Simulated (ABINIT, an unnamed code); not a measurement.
**Al2O3 (R-3): one start, several treatments of the self-energy**

How much does the gap of Al2O3 (R-3) depend on the approximation to the self-energy?

Program: ABINIT 10.8.3. Level of theory: LDA and many-body steps on it, plane waves. Results are calculated unless marked as measured.

Most raw output is cut from this account.

## Step 1: Starting point

Symmetry: R-3, No. 148, trigonal system. The conventional cell has a = 4.798 Å, b = 4.798 Å, c = 13.388 Å, α = 90.00°, β = 90.00°, γ = 120.00°. Al has 6 O at 1.91 Å nearest. Nearest to Al lie 6 O at 1.92 Å. Nearest to Al lie 6 O at 1.83 to 2.00 Å. O has 4 Al at 1.83 to 2.00 Å nearest. Farther neighbours and most contacts between anions are not listed.

The cell and positions are those that the Materials Project relaxed with its own functionals (PBE, PBE+U or r2SCAN), kept fixed. This is not the form that Al2O3 usually takes at ambient conditions.

## Step 2: Empty states on the mesh, 2×2×2 mesh, 184 bands

This step: ABINIT 10.8.3; DFT, LDA, plane waves, norm-conserving pseudopotentials.

The sums over transitions need many empty states on a uniform mesh; this step solves for them.

run.abi reads:

```
acell 3*1.0 Angstrom
rprim 
  2.398800013908 1.384947833785 4.462708699993
  -2.398800013908 1.384947833785 4.462708699993
  0.000000000000 -2.769895667501 4.462708700014
ntypat 2
znucl 13 8
natom 10
typat 1 1 1 1 2 2 2 2 2 2
xred 
  0.000000000000 0.000000000000 0.000000000000
  0.500000000000 0.500000000000 0.500000000000
  0.693198150000 0.693198150000 0.693198150000
  0.306801850000 0.306801850000 0.306801850000
  0.396037710000 0.107972520000 0.720361470000
  0.892027480000 0.279638530000 0.603962290000
  0.279638530000 0.603962290000 0.892027480000
  0.720361470000 0.396037710000 0.107972520000
  0.107972520000 0.720361470000 0.396037710000
  0.603962290000 0.892027480000 0.279638530000
pp_dirpath "pseudos"
pseudos "Al.upf, O.upf"
ecut 36
ngkpt 2 2 2
nshiftk 1
shiftk 0 0 0
kptopt 1
chksymbreak 0
iscf -2
irdden 1
istwfk *1
nband 184
nbdbuf 16
tolwfr 1e-09
nstep 60
prtvol 0
indata_prefix "in"
outdata_prefix "out"
tmpdata_prefix "tmp"
```

Run with:

```
$ OMP_NUM_THREADS=1 mpirun -n 4 abinit run.abi > log
```

Wall time 53 s (4 MPI ranks of Arm Neoverse V1, shared host); peak memory 0.46 GiB; 3.6 min of CPU time.

Numbers from this step:

| Item | Value |
| --- | --- |
| gap | 6.045 eV |
| k of the valence top | 0, 0, 0 |
| k of the conduction bottom | 0, 0, 0 |
| least direct gap | 6.045 eV |
| k points computed | 4 |
| lowest point of the top converged band, above the valence top | 70.5782 eV |

On this mesh the gap is 6.045 eV.

The density comes from a self-consistent run that is not shown.

## Step 3: Screening, 2×2×2 mesh, 82 bands, screening to 114.3 eV

The RPA dielectric matrix is built and inverted for each q.

This step: RPA screening on LDA, plane waves, norm-conserving pseudopotentials.

run.abi, as its differences from that of step 2:

```diff
@@ -28,10 +28,11 @@
 chksymbreak 0
-iscf -2
-irdden 1
 istwfk *1
-nband 184
-nbdbuf 16
-tolwfr 1e-09
-nstep 60
-prtvol 0
+occopt 1
+irdwfk 1
+optdriver 3
+nband 82
+ecuteps 4.2
+inclvkb 2
+awtr 1
+symchi 1
 indata_prefix "in"
```

Run time: 19 s. Hardware: 4 MPI ranks; peak memory 1.1 GiB.

Numbers from this step:

- ε∞ with local fields, on this mesh, along the program's q direction: 3.026
- the same without local fields: 3.252
- plasma frequency: 27.28 eV
- plane waves in the screening matrix: 253

Local fields lower ε∞ by 7 %. On a Γ-centred mesh this coarse the value itself is usually too large, while a short band sum pulls it down.

## Step 4: G0W0, Godby-Needs plasmon pole

The self-energy is evaluated for the states that the input lists, and the levels follow from it, in one-shot runs by the linearised quasiparticle equation.

This step: G0W0 on LDA, plane waves, norm-conserving pseudopotentials.

run.abi, as its differences from that of step 3:

```diff
@@ -31,8 +31,15 @@
 irdwfk 1
-optdriver 3
+optdriver 4
 nband 82
+gwcalctyp 0
+ecutsigx 36
+symsigma 1
+nkptgw 1
+kptgw 
+  0.0000000000 0.0000000000 0.0000000000
+bdgw 
+  23 26
 ecuteps 4.2
-inclvkb 2
-awtr 1
-symchi 1
+irdscr 1
+ppmodel 1
 indata_prefix "in"
```

The job ended after 3.6 s (4 MPI ranks; peak memory 0.66 GiB).

Numbers from this step:

```
G0W0 gap on the points computed              : 8.493 eV
starting gap on the mesh                     : 6.045 eV
k of the valence top                         : 0, 0, 0
k of the conduction bottom                   : 0, 0, 0
Z at the valence top                         : 0.821
Z at the conduction bottom                   : 0.86
least direct G0W0 gap on the computed points : 8.493 eV
```

The gap on the mesh goes from 6.04 eV to 8.49 eV, a correction of +2.45 eV.

## Step 5: G0W0, Hybertsen-Louie plasmon pole

run.abi, as its differences from that of step 4:

```diff
@@ -43,3 +43,3 @@
 irdscr 1
-ppmodel 1
+ppmodel 2
 indata_prefix "in"
```

The job ended after 3.6 s (4 MPI ranks; peak memory 0.65 GiB; 14 s of CPU time).

Numbers from this step:

| Property | Result |
| --- | --- |
| G0W0 gap on the points computed | 8.646 eV |
| starting gap on the mesh | 6.045 eV |
| k of the valence top | 0, 0, 0 |
| k of the conduction bottom | 0, 0, 0 |
| Z at the valence top | 0.875 |
| Z at the conduction bottom | 0.894 |
| least direct G0W0 gap on the computed points | 8.646 eV |

Against G0W0 in ABINIT (2×2×2 mesh, 82 bands, screening to 114.3 eV, Godby-Needs plasmon pole), the gap moves by +0.153 eV.

## Step 6: G0W0, von der Linden-Horsch plasmon pole

run.abi, as its differences from that of step 5:

```diff
@@ -43,3 +43,3 @@
 irdscr 1
-ppmodel 2
+ppmodel 3
 indata_prefix "in"
```

The job ended after 3.2 s (4 MPI ranks; peak memory 0.64 GiB).

Numbers from this step:

| Item | Value |
| --- | --- |
| G0W0 gap on the points computed | 8.560 eV |
| starting gap on the mesh | 6.045 eV |
| k of the valence top | 0, 0, 0 |
| k of the conduction bottom | 0, 0, 0 |
| least direct G0W0 gap on the computed points | 8.560 eV |

Against G0W0 in ABINIT (2×2×2 mesh, 82 bands, screening to 114.3 eV, Godby-Needs plasmon pole), the gap moves by +0.067 eV.

## Step 7: One-shot Hartree-Fock

This step: one-shot Hartree-Fock on LDA, plane waves, norm-conserving pseudopotentials.

run.abi, as its differences from that of step 6:

```diff
@@ -32,4 +32,4 @@
 optdriver 4
-nband 82
-gwcalctyp 0
+nband 28
+gwcalctyp 5
 ecutsigx 36
@@ -41,5 +41,4 @@
   23 26
-ecuteps 4.2
-irdscr 1
-ppmodel 3
+ixc_sigma 40
+fftgw 31
 indata_prefix "in"
```

It took 2.4 s on 4 MPI ranks; peak memory 0.16 GiB; 9.4 s of CPU time.

Numbers from this step:

| Item | Value |
| --- | --- |
| quasiparticle gap on the points computed | 16.34 eV |
| starting gap on the mesh | 6.045 eV |
| k of the valence top | 0, 0, 0 |
| k of the conduction bottom | 0, 0, 0 |
| least direct quasiparticle gap on the computed points | 16.34 eV |

Against G0W0 in ABINIT (2×2×2 mesh, 82 bands, screening to 114.3 eV, Godby-Needs plasmon pole), the gap moves by +7.844 eV.

## Step 8: Screening, 2×2×2 mesh, 82 bands, screening to 114.3 eV

This step: RPA screening on LDA, plane waves, norm-conserving pseudopotentials.

run.abi, as its differences from that of step 7:

```diff
@@ -31,14 +31,14 @@
 irdwfk 1
-optdriver 4
-nband 28
-gwcalctyp 5
-ecutsigx 36
-symsigma 1
-nkptgw 1
-kptgw 
-  0.0000000000 0.0000000000 0.0000000000
-bdgw 
-  23 26
-ixc_sigma 40
-fftgw 31
+optdriver 3
+nband 82
+ecuteps 4.2
+inclvkb 2
+awtr 1
+symchi 1
+gwcalctyp 2
+nfreqre 16
+freqremax 40 eV
+nfreqim 8
+spmeth 1
+nomegasf 120
 indata_prefix "in"
```

Elapsed: 22 s, on 4 MPI ranks; peak memory 1.4 GiB; 87 s of CPU time.

Numbers from this step:

| Quantity | Value |
| --- | --- |
| ε∞ with local fields, on this mesh, along the program's q direction | 3.041 |
| the same without local fields | 3.268 |
| plasma frequency | 27.28 eV |
| plane waves in the screening matrix | 253 |

## Step 9: G0W0, contour deformation

This step: G0W0 on LDA, plane waves, norm-conserving pseudopotentials.

run.abi, as its differences from that of step 8:

```diff
@@ -31,14 +31,14 @@
 irdwfk 1
-optdriver 3
+optdriver 4
 nband 82
+gwcalctyp 2
+ecutsigx 36
+symsigma 1
+nkptgw 1
+kptgw 
+  0.0000000000 0.0000000000 0.0000000000
+bdgw 
+  23 26
 ecuteps 4.2
-inclvkb 2
-awtr 1
-symchi 1
-gwcalctyp 2
-nfreqre 16
-freqremax 40 eV
-nfreqim 8
-spmeth 1
-nomegasf 120
+irdscr 1
 indata_prefix "in"
```

Elapsed: 3.1 s, on 4 MPI ranks; peak memory 0.88 GiB.

Numbers from this step:

```
G0W0 gap on the points computed              : 8.508 eV
starting gap on the mesh                     : 6.045 eV
k of the valence top                         : 0, 0, 0
k of the conduction bottom                   : 0, 0, 0
least direct G0W0 gap on the computed points : 8.508 eV
```

Against G0W0 in ABINIT (2×2×2 mesh, 82 bands, screening to 114.3 eV, Godby-Needs plasmon pole), the gap moves by +0.015 eV.

## Step 10: Side by side

Times are wall times on 4 MPI ranks of Arm Neoverse V1, shared host, good to a factor of about two. A run's time includes the screening step that it read.

```tsv
run	mesh	bands	screening cutoff (eV)	DFT gap (eV)	gap on the mesh (eV)	direct (eV)	ε∞ used	time
G0W0, Godby-Needs plasmon pole	2×2×2	82	114.3	6.045	8.493	8.493	3.03	22 s
G0W0, Hybertsen-Louie plasmon pole	2×2×2	82	114.3	6.045	8.646	8.646	3.03	22 s
G0W0, von der Linden-Horsch plasmon pole	2×2×2	82	114.3	6.045	8.560	8.560	3.03	22 s
one-shot Hartree-Fock	2×2×2	-	-	6.045	16.337	16.337	-	2.4 s
G0W0, contour deformation	2×2×2	82	114.3	6.045	8.508	8.508	3.04	25 s
```

## Step 11: Summary of results

```
G0W0, Godby-Needs plasmon pole           : 8.493 eV
G0W0, Hybertsen-Louie plasmon pole       : 8.646 eV
G0W0, von der Linden-Horsch plasmon pole : 8.560 eV
one-shot Hartree-Fock                    : 16.337 eV
G0W0, contour deformation                : 8.508 eV
known limits                             : not at the basis limit; coarse k mesh
```

In words: G0W0, Hybertsen-Louie plasmon pole: +0.153 eV against G0W0, Godby-Needs plasmon pole. G0W0, von der Linden-Horsch plasmon pole: +0.067 eV against G0W0, Godby-Needs plasmon pole. One-shot Hartree-Fock: +7.844 eV against G0W0, Godby-Needs plasmon pole. G0W0, contour deformation: +0.015 eV against G0W0, Godby-Needs plasmon pole. Bare exchange alone opens the gap to 16.34 eV; against G0W0, correlation takes back 7.84 eV. Bands and cutoff are finite, so the gap is not at the basis limit. The miss can reach some tenths of an eV and take either sign; the mesh is an error of its own. In the G0W0 runs levels were corrected at 1 k point alone, so a gap called «on the mesh» is the least over those, and an edge elsewhere would be missed. The 2×2×2 mesh is coarse for this cell, which bears on the long-range parts of exchange and screening.

[Paths, hosts, dates, memory and timing lines, banners, echoed tables and standing remarks are left out of the program output.]

[Logs are printed without paths, hosts, clocks, repeated set-up lines and the standing remarks that a program may print on its own settings, such as how far it seeks lower states.]

[Runs of the session that timed out or met a known fault of the program may be left out.]

[Hosts, paths, dates, database ids (printed as entryN), source tags and the programs' standing remarks are cut or masked in the printed files.]

[G0W0 gaps are taken among the corrected bands and points alone; a level outside them can change the order at an edge.]

[Where the unnamed code stands beside ABINIT at settings called matched, ABINIT's density can come from a denser mesh and the files from another edition; pairs whose starting gaps differed by over 0.03 eV were left out, so agreement reads better than it is.]
